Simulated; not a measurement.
# AlP (F-43m) under uniaxial strain along [110], part 2 of 3

Aim: how do the optical modes of AlP (F-43m) shift and split under this strain?

DFT PBE, scalar-relativistic, plane waves, PAW; PAW set soft_1.

So far. Step 3 (Tight relaxation): The forces vanish by symmetry and the pressure is 0.006 GPa, within the tolerances set. The cell now holds 20.88 Å³/atom.

The database entry behind the starting cell differs from later determinations by our own check (0.1 to 0.3 % short, probably kX units), so it need not match the best structure at ambient conditions.

## 4. Modes at rest

The modes at rest are the reference of the series, and the response to a field gives the dielectric tensor and the Born charges.

File input.yaml:

```yaml
crystal:
  lattice:
    - [0.0, 2.7535785374, 2.7535785374]
    - [2.7535785374, 0.0, 2.7535785374]
    - [2.7535785374, 2.7535785374, 0.0]
  atoms:
    - { symbol: Al, position: [0.0, 0.0, 0.0] }
    - { symbol: P, position: [0.75, 0.75, 0.75] }
kpoints:
  mp_grid: { grid: [12, 12, 12] }
hamiltonian:
  xc: pbe
  pseudopotentials: { kind: paw, paw: { folder: soft_1 } }
scf:
  occupations: { method: fixed }
output:
  eigenvalues: true
phonons:
  method: dfpt
  dielectric: true
  rigid_motions: translations
```

Started as:

```console
$ dft run input.yaml --threads 4 --pin off --max-ram 10240MiB --backend cpu --events-out ev --progress --plain --runs-dir out
```

Numbers of over 12 decimals in the logs are rounded to 6 here.

What it wrote:

```text
[...]
Crystal: 2 atoms, lattice volume = 41.756 Å³
Basis set: ecut = 420 eV, 869 PW (Γ), exchange–correlation on 54×54×54 points (8 copies of the dense FFT grid, shifted against one another)
Bands: 8, of which v1, the nominal top of the filled ones, is band 4 counted from 1 (3 counted from 0)
Symmetry: 24 space group operations
k-points: 280 of 1728 (irreducible under 4 space group operations, time reversal used)
[...]
SCF iter   1: F=—  HF=-1294.710626 eV  |F-HF|=—  |Δ(HF+E_count)|=         —  Δρ=4.35e-2  dr2=1.04e0  ethr=3.10e-3  ⟨swp⟩=5.4  Hψ=16572  notcnv=0  defer=529
[...]
SCF iter   8: F=-1294.445861 eV  HF=-1294.445861 eV  |F-HF|=2.27e-13  |Δ(HF+E_count)|=  9.50e-11  Δρ=1.62e-7  dr2=7.35e-12  ethr=1.25e-12  ⟨swp⟩=10.5  Hψ=18977  notcnv=0
SCF 1 converged in 8 iterations: F = -1294.445861 eV  dr2 = 7.35e-12
[...]
NSCF: frozen V_eff on 1 k-points
DFPT response loops at Γ: preconditioner auto → none (the input reference at scf.mixing.eps_inf says where Resta's filter doesn't serve); β = 0.50; Broyden in place of MSR1
── the response to a field inside a basis, on 12×12×12 k-points: an SCF that follows is theirs, and a resumed run solves both again ──
Bands: 5, of which v1, the nominal top of the filled ones, is band 4 counted from 1 (3 counted from 0)
k-points: 182 of 1728 (irreducible under 6 space group operations, time reversal used)
[...]
Eigensolver: Dense (182 Hₖ)
SCF iter   1: F=—  HF=-1294.445346 eV  |F-HF|=—  |Δ(HF+E_count)|=         —  Δρ=2.12e-5  dr2=4.49e-8  ethr=1.00e-1
[...]
SCF iter   2: F=-1294.445347 eV  HF=-1294.445346 eV  |F-HF|=1.01e-7  |Δ(HF+E_count)|=   2.91e-7  Δρ=1.09e-5  dr2=1.17e-8  ethr=5.61e-10
SCF 1 converged in 2 iterations: F = -1294.445347 eV  dr2 = 1.17e-8
[...]
SCF converged after 8 iterations
Free energy (F): -1294.445861 eV
[...]
Internal energy: -1294.445861 eV  (E = F + TS)
E sigma→0 (E₀):  -1294.445861 eV
Fermi energy:    4.786908 eV
[...]
--- Band table (eV; the first three rows and the last of 280) ---
[...]
--- Phonons (Γ-DFPT): 2 representative perturbations + reference, on 280 of 1728 k-points (Σ response iterations 6) ---
  k mesh reduced under 4 symmetry operations, with k and −k counted as one. Each operation leaves every solved perturbation unchanged. A smaller set is not considered because the run solves the response to a homogeneous field
  ASR residual: 3.167e-5 → 0.000e0 eV/Å²; symmetrization residual: 5.355e-7 eV/Å²
  ASR residual per site (eV/Å²): 1.56e-5 3.17e-5
  Γ frequencies (cm⁻¹): 0.00 0.00 0.00 426.46 426.46 426.46
  ε∞ (high-frequency dielectric tensor):
        8.119307     0.000000     0.000000
        0.000000     8.119307     0.000000
        0.000000     0.000000     8.119307
  ε⁰ (static dielectric tensor: ions relaxed, cell fixed):
       10.383145     0.000000     0.000000
        0.000000    10.383145    -0.000000
        0.000000    -0.000000    10.383145
  ε⁰ − ε∞ (ionic part):
        2.263838     0.000000    -0.000000
        0.000000     2.263838    -0.000000
       -0.000000    -0.000000     2.263838
  softest optical mode at Γ: 426.46 cm⁻¹; the repairs (sum rule, projections) moved no ω² at Γ by more than (0.56 cm⁻¹)²
  Born effective charges Z* (e; rows j = field, columns β = displacement):
    site 0:
         2.24459    0.00000   -0.00000
         0.00000    2.24459    0.00000
        -0.00000    0.00000    2.24459
    site 1:
        -2.24459   -0.00000    0.00000
        -0.00000   -2.24459   -0.00000
         0.00000   -0.00000   -2.24459
  Z* charge neutrality: 1.763e-5 e pre-enforcement
  solved inside a basis spanned on kpoints, on 12×12×12 k-points, its susceptibility summed on 16×16×16: ε∞ is read to err by 2.2e-2, Z* by 7.2e-3 e (field_mesh: kpoints solves on kpoints); Z* is corrected for what the basis lacks
  optical modes at Γ without the LO–TO term, one row a degenerate level:
      ω (cm⁻¹)  modes    IR ((D/Å)²/amu)
        426.46      3            24.1819
  optical modes at Γ + LO–TO along q̂ = [1.0000, 0.0000, 0.0000]:
      ω (cm⁻¹)  modes    IR ((D/Å)²/amu)
        426.46      2            16.1213
        482.26      1             8.0606
  optical modes at Γ + LO–TO along q̂ = [0.0000, 1.0000, 0.0000]:
      ω (cm⁻¹)  modes    IR ((D/Å)²/amu)
        426.46      2            16.1213
        482.26      1             8.0606
  optical modes at Γ + LO–TO along q̂ = [0.0000, 0.0000, 1.0000]:
      ω (cm⁻¹)  modes    IR ((D/Å)²/amu)
        426.46      2            16.1213
        482.26      1             8.0606
```

Elapsed: 14 s, on 4 threads of Arm Neoverse V2, shared host; peak memory 0.58 GiB; 50 s of CPU time.

The column dr2 measures how far the density is from self-consistency, as an energy; F and HF (Harris–Foulkes) agree once it is small.

Numbers from this step:

```yaml
sum_rule_residual_before_enforcement: 3.17e-5 eV/Å²
miss_of_the_charge_sum_rule: 1.76e-5 e
estimated_error_of_the_dielectric_tensor: 0.02183
estimated_error_of_the_born_charges: 0.007236 e
point_group: -43m
highest_optical_mode_at_the_zone_centre_no_lo_to_term: 426.5 cm⁻¹
lowest_optical_zone_centre_mode: 426.5 cm⁻¹
mean_high_frequency_dielectric_constant: 8.119
largest_born_charge_third_of_the_trace: 2.245 e
mean_static_dielectric_constant: 10.38
top_of_the_zone_centre_spectrum_with_the_field: 482.3 cm⁻¹
```

Without the LO-TO term. Patterns of degenerate modes are one choice out of their space. Modes at Γ, with each element's share of the kinetic energy:

```
mode  frequency (cm⁻¹)  symmetry  Al %  P %
   1               0.0  acoustic    47   53
   2               0.0  acoustic    47   53
   3               0.0  acoustic    47   53
   4             426.5        T2    53   47
   5             426.5        T2    53   47
   6             426.5        T2    53   47
```

Displacements in mode 4 (426.5 cm⁻¹), the largest set to 1:
```
Al1  0.00  1.00 -0.10
P2   0.00 -0.87  0.09
```

Optical modes at the zone centre, without and with the macroscopic field of the longitudinal modes; each column is sorted by frequency, so a row need not hold one and the same mode. Modes with and without the field, by row:

```
rank among optical modes  no field (cm⁻¹)  q along (1, 0, 0) (cm⁻¹)
                       1            426.5                     426.5
                       2            426.5                     426.5
                       3            426.5                     482.3
```

Born charge (rows field, columns displacement) (e), principal values of the symmetric part by kind of site:

```
atom  atoms with these values    low  middle   high   mean
 Al1                        1   2.24    2.24   2.24   2.24
  P2                        1  -2.24   -2.24  -2.24  -2.24
```

In full for Al1:

```
2.24 0.00 0.00
0.00 2.24 0.00
0.00 0.00 2.24
```

High-frequency dielectric tensor:

```
8.12 0.00 0.00
0.00 8.12 0.00
0.00 0.00 8.12
```

Static dielectric tensor (ions relaxed, fixed cell):

```
10.38  0.00  0.00
 0.00 10.38  0.00
 0.00  0.00 10.38
```

Transverse modes. Infrared lines, with heights relative to the strongest:

```
position (cm⁻¹)  label  relative intensity
            426     T2                 100
```

Before it was imposed, the acoustic sum rule was missed by 3.2e-5 eV/Å² and the charge sum rule by 1.8e-5 e. Small misses are needed for a sound result but don't prove that mesh and cutoff are converged. The lowest optical mode is real, 426 cm⁻¹.

## 5. Relaxation of a member: uniaxial strain of +4 % along [110]

The cell takes a uniaxial strain of +4 % along [110]. The strained length and the angles are held, while the rest of the cell and the atoms relax.

input.yaml, the sections that differ from step 4:

```yaml
crystal:
  lattice:
    - [0.0557829014, 2.8079387775, 2.7130575018]
    - [2.8079387775, 0.0557829014, 2.7130575018]
    - [2.863721679, 2.863721679, 0.0]
  atoms:
    - { symbol: Al, position: [-0.00215451, -0.00215451, 0.00215451] }
    - { symbol: P, position: [0.75215451, 0.75215451, 0.74784549] }
  conventional_axes: [[0, 0, 1], [1, -1, 0], [1, 1, -1]]
output:
  forces: true
  stress: true
  eigenvalues: true
relax:
  adjacent_minimum: "off"
  f_tol: 0.001
  max_steps: 60
  cell: { stress_tol: 0.01, fix: [a, angles] }
# kpoints, hamiltonian, scf: as in step 4
# phonons: removed
```

What it wrote:

```text
[...]
Crystal: 2 atoms, lattice volume = 42.765 Å³
Basis set: ecut = 420 eV, 857 PW (Γ), exchange–correlation on 54×54×60 points (8 copies of the dense FFT grid, shifted against one another)
Bands: 8, of which v1, the nominal top of the filled ones, is band 4 counted from 1 (3 counted from 0)
Symmetry: 4 space group operations
[...]
k-points: 280 of 1728 (time reversal used)
[...]
--- Band table (eV; the first three rows and the last of 280) ---
[...]
--- Relaxed structure (3 steps of the walk, 3 accepted, 1 SCFs on fresh bases) ---
[...]
cell:  # Å, volume = 42.5371 Å³
    - [0.055931, 2.807790, 2.698863]
    - [2.807790, 0.055931, 2.698863]
    - [2.863722, 2.863722, 5.277691085703322e-11]
  atoms:
    - { symbol: Al, position: [-0.00283914, -0.00283914, 0.00283914] }
    - { symbol: P, position: [0.752839, 0.752839, 0.747161] }
[key lines of the parts left out:]
SCF converged after 5 iterations
Free energy (F): -1294.421685 eV
Fermi energy:    4.724845 eV
P = ⅓ Tr σ = -1.5244 GPa (-15.244 kbar)
```

Wall time 10 s (4 threads); peak memory 0.47 GiB; 39 s of CPU time.

Step by step:

```
step  energy less that of the first step (eV)  largest force component (eV/Å)  pressure (GPa)  volume (Å³)
   1                                   0.0000                          0.0599           -1.89        42.77
   2                                  -0.0006                          0.0183           -1.58        42.58
   3                                  -0.0006                          0.0010           -1.52        42.54
  4*                                  -0.0006                          0.0010           -1.52        42.54
```

Relaxation steps marked * repeat the geometry before them on a plane-wave basis chosen anew for their cell, so energy and pressure can jump there.

The run keeps the 4 symmetry operations that it works with, so distortions that break them were not tested.

```
conventional cell, symmetrised  before  after  change
                         a (Å)   3.892  3.892  -0.0 %
                         b (Å)   4.050  4.050  +0.0 %
                         c (Å)   5.426  5.398  -0.5 %
              volume (Å³/atom)   21.38  21.27  -0.5 %
```

Final coordinates:

```cif
data_structure
_symmetry_space_group_name_H-M 'P 1'
_symmetry_Int_Tables_number 1
_cell_length_a 3.8950
_cell_length_b 3.8950
_cell_length_c 4.0499
_cell_angle_alpha 58.675
_cell_angle_beta 58.675
_cell_angle_gamma 59.945
_cell_volume 42.54
loop_
_atom_site_label
_atom_site_type_symbol
_atom_site_fract_x
_atom_site_fract_y
_atom_site_fract_z
_atom_site_occupancy
Al1 Al 0.99716 0.99716 0.00284 1
P2 P 0.75284 0.75284 0.74716 1
```

Numbers from this step:

* pressure: -1.524 GPa
* gap on the k-mesh: 1.345 eV
* volume per atom: 21.27 Å³

The largest force component left is 1.00 meV/Å.

## 6. Zone-centre modes of the member: uniaxial strain of +4 % along [110]

The zone-centre modes follow for uniaxial strain of +4 % along [110].

input.yaml, the sections that differ from step 5:

```yaml
crystal:
  lattice:
    - [0.0559314865, 2.8077901924, 2.6988631995]
    - [2.8077901924, 0.0559314865, 2.6988631995]
    - [2.863721679, 2.863721679, 1.0e-10]
  atoms:
    - { symbol: Al, position: [-0.0028391423, -0.0028391423, 0.0028391423] }
    - { symbol: P, position: [0.7528391423, 0.7528391423, 0.7471608577] }
output:
  eigenvalues: true
phonons:
  method: dfpt
# kpoints, hamiltonian, scf: as in step 5
# relax: removed
```

What it wrote:

```text
zone centre: on kpoints.mp_grid the ground state, and the responses unless they are solved on pairs of k-points, stand on 476 of the mesh's 1728 k-points, reduced under 2 symmetry operations, with k and −k counted as one. Each operation leaves every solved displacement unchanged or reverses it
[...]
Crystal: 2 atoms, lattice volume = 42.537 Å³
Basis set: ecut = 420 eV, 841 PW (Γ), exchange–correlation on 60×60×60 points (8 copies of the dense FFT grid, shifted against one another)
Bands: 8, of which v1, the nominal top of the filled ones, is band 4 counted from 1 (3 counted from 0)
Symmetry: 4 space group operations
k-points: 476 of 1728 (irreducible under 2 space group operations, time reversal used)
[...]
SCF iter   1: F=—  HF=-1294.681937 eV  |F-HF|=—  |Δ(HF+E_count)|=         —  Δρ=4.26e-2  dr2=1.03e0  ethr=3.10e-3  ⟨swp⟩=5.3  Hψ=28110  notcnv=0  defer=940
[...]
SCF iter   8: F=-1294.421685 eV  HF=-1294.421685 eV  |F-HF|=2.57e-11  |Δ(HF+E_count)|=   2.29e-9  Δρ=3.61e-7  dr2=6.15e-11  ethr=1.25e-12  ⟨swp⟩=8.3  Hψ=33279  notcnv=0
SCF 1 converged in 8 iterations: F = -1294.421685 eV  dr2 = 6.15e-11
[...]
SCF converged after 8 iterations
Free energy (F): -1294.421685 eV
[...]
Internal energy: -1294.421685 eV  (E = F + TS)
E sigma→0 (E₀):  -1294.421685 eV
Fermi energy:    4.724840 eV
[...]
--- Band table (eV; the first three rows and the last of 476) ---
[...]
ASR residual: 1.175e-4 → 0.000e0 eV/Å²; symmetrization residual: 1.004e-6 eV/Å²
  ASR residual per site (eV/Å²): 2.36e-5 1.18e-4
  Γ frequencies (cm⁻¹): 0.00 0.00 0.00 407.88 413.60 424.93
  non-analytic LO–TO correction: not included (Born effective charges unavailable; polar crystals: no LO–TO splitting at Γ)
```

Wall time 14 s (4 threads); peak memory 0.71 GiB.

This step gave:

- sum-rule residual before enforcement: 1.18e-4 eV/Å²
- point group: mm2
- highest optical mode at the zone centre (no LO-TO term): 424.9 cm⁻¹
- lowest optical zone-centre mode: 407.9 cm⁻¹

Without the LO-TO term. Patterns of degenerate modes are one choice out of their space. The modes at Γ (shares of kinetic energy by element, %):

```
mode  frequency (cm⁻¹)  symmetry  Al %  P %
   1               0.0  acoustic    47   53
   2               0.0  acoustic    47   53
   3               0.0  acoustic    47   53
   4             407.9        B2    53   47
   5             413.6        A1    53   47
   6             424.9        B1    53   47
```

Without the LO-TO term the lowest optical mode is real, 408 cm⁻¹, and the highest lies at 424.9 cm⁻¹.

## 7. A member of the series: uniaxial strain of -4 % along [110]

The cell takes a uniaxial strain of -4 % along [110]. The strained length and the angles are held, while the rest of the cell and the atoms relax.

input.yaml, the sections that differ from step 6:

```yaml
crystal:
  lattice:
    - [-0.0563229986, 2.6997583944, 2.7917438664]
    - [2.6997583944, -0.0563229986, 2.7917438664]
    - [2.6434353958, 2.6434353958, 0.0]
  atoms:
    - { symbol: Al, position: [0.0022587518, 0.0022587518, -0.0022587518] }
    - { symbol: P, position: [0.7477412482, 0.7477412482, 0.7522587518] }
  conventional_axes: [[0, 0, 1], [1, -1, 0], [1, 1, -1]]
output:
  forces: true
  stress: true
  eigenvalues: true
relax:
  adjacent_minimum: "off"
  f_tol: 0.001
  max_steps: 60
  cell: { stress_tol: 0.01, fix: [a, angles] }
# kpoints, hamiltonian, scf: as in step 6
# phonons: removed
```

What it wrote:

```text
[...]
Crystal: 2 atoms, lattice volume = 40.679 Å³
Basis set: ecut = 420 eV, 809 PW (Γ), exchange–correlation on 54×54×50 points (8 copies of the dense FFT grid, shifted against one another)
Bands: 8, of which v1, the nominal top of the filled ones, is band 4 counted from 1 (3 counted from 0)
Symmetry: 4 space group operations
[...]
k-points: 280 of 1728 (time reversal used)
[...]
--- Band table (eV; the first three rows and the last of 280) ---
[...]
--- Relaxed structure (3 steps of the walk, 3 accepted, 1 SCFs on fresh bases) ---
[...]
cell:  # Å, volume = 40.8694 Å³
    - [-0.056815, 2.700251, 2.803837]
    - [2.700251, -0.056815, 2.803837]
    - [2.643435, 2.643435, 0.0]
  atoms:
    - { symbol: Al, position: [0.00303671, 0.00303671, -0.00303671] }
    - { symbol: P, position: [0.746963, 0.746963, 0.753037] }
[key lines of the parts left out:]
SCF converged after 5 iterations
Free energy (F): -1294.418232 eV
Fermi energy:    5.260660 eV
P = ⅓ Tr σ = 1.7875 GPa (17.875 kbar)
```

Elapsed: 9.6 s, on 4 threads; peak memory 0.46 GiB.

The steps of the relaxation:

```
step  energy less that of the first step (eV)  largest force component (eV/Å)  pressure (GPa)  volume (Å³)
   1                                   0.0000                          0.0952            2.26        40.68
   2                                  -0.0007                          0.0369            1.88        40.83
   3                                  -0.0008                          0.0009            1.79        40.87
  4*                                  -0.0008                          0.0009            1.79        40.87
```

Relaxation steps marked * repeat the geometry before them on a plane-wave basis chosen anew for their cell, so energy and pressure can jump there.

Forces are held to the 4 operations that the run works with; a distortion that breaks them can't arise in this run.

```
conventional cell, symmetrised  before  after  change
                         a (Å)   3.738  3.738  -0.0 %
                         b (Å)   3.898  3.899  +0.0 %
                         c (Å)   5.583  5.608  +0.4 %
              volume (Å³/atom)   20.34  20.43  +0.5 %
```

Final coordinates:

```xyz
2
Lattice="-0.0568 2.7003 2.8038 2.7003 -0.0568 2.8038 2.6434 2.6434 0.0000" Properties=species:S:1:pos:R:3 pbc="T T T"
Al    0.0000    0.0000    0.0170
P     3.9652    3.9652    4.1887
```

Numbers from this step:

```
pressure          : 1.788 GPa
gap on the k-mesh : 1.258 eV
volume per atom   : 20.43 Å³
```

The largest force component left is 0.89 meV/Å.

[end of part 2 of 3]

[Logs are printed without paths, hosts, clocks, repeated set-up lines and the standing remarks that a program may print on its own settings, such as how far it seeks lower states.]

[Hosts, paths, dates, database ids (printed as entryN), source tags and the programs' standing remarks are cut or masked in the printed files.]
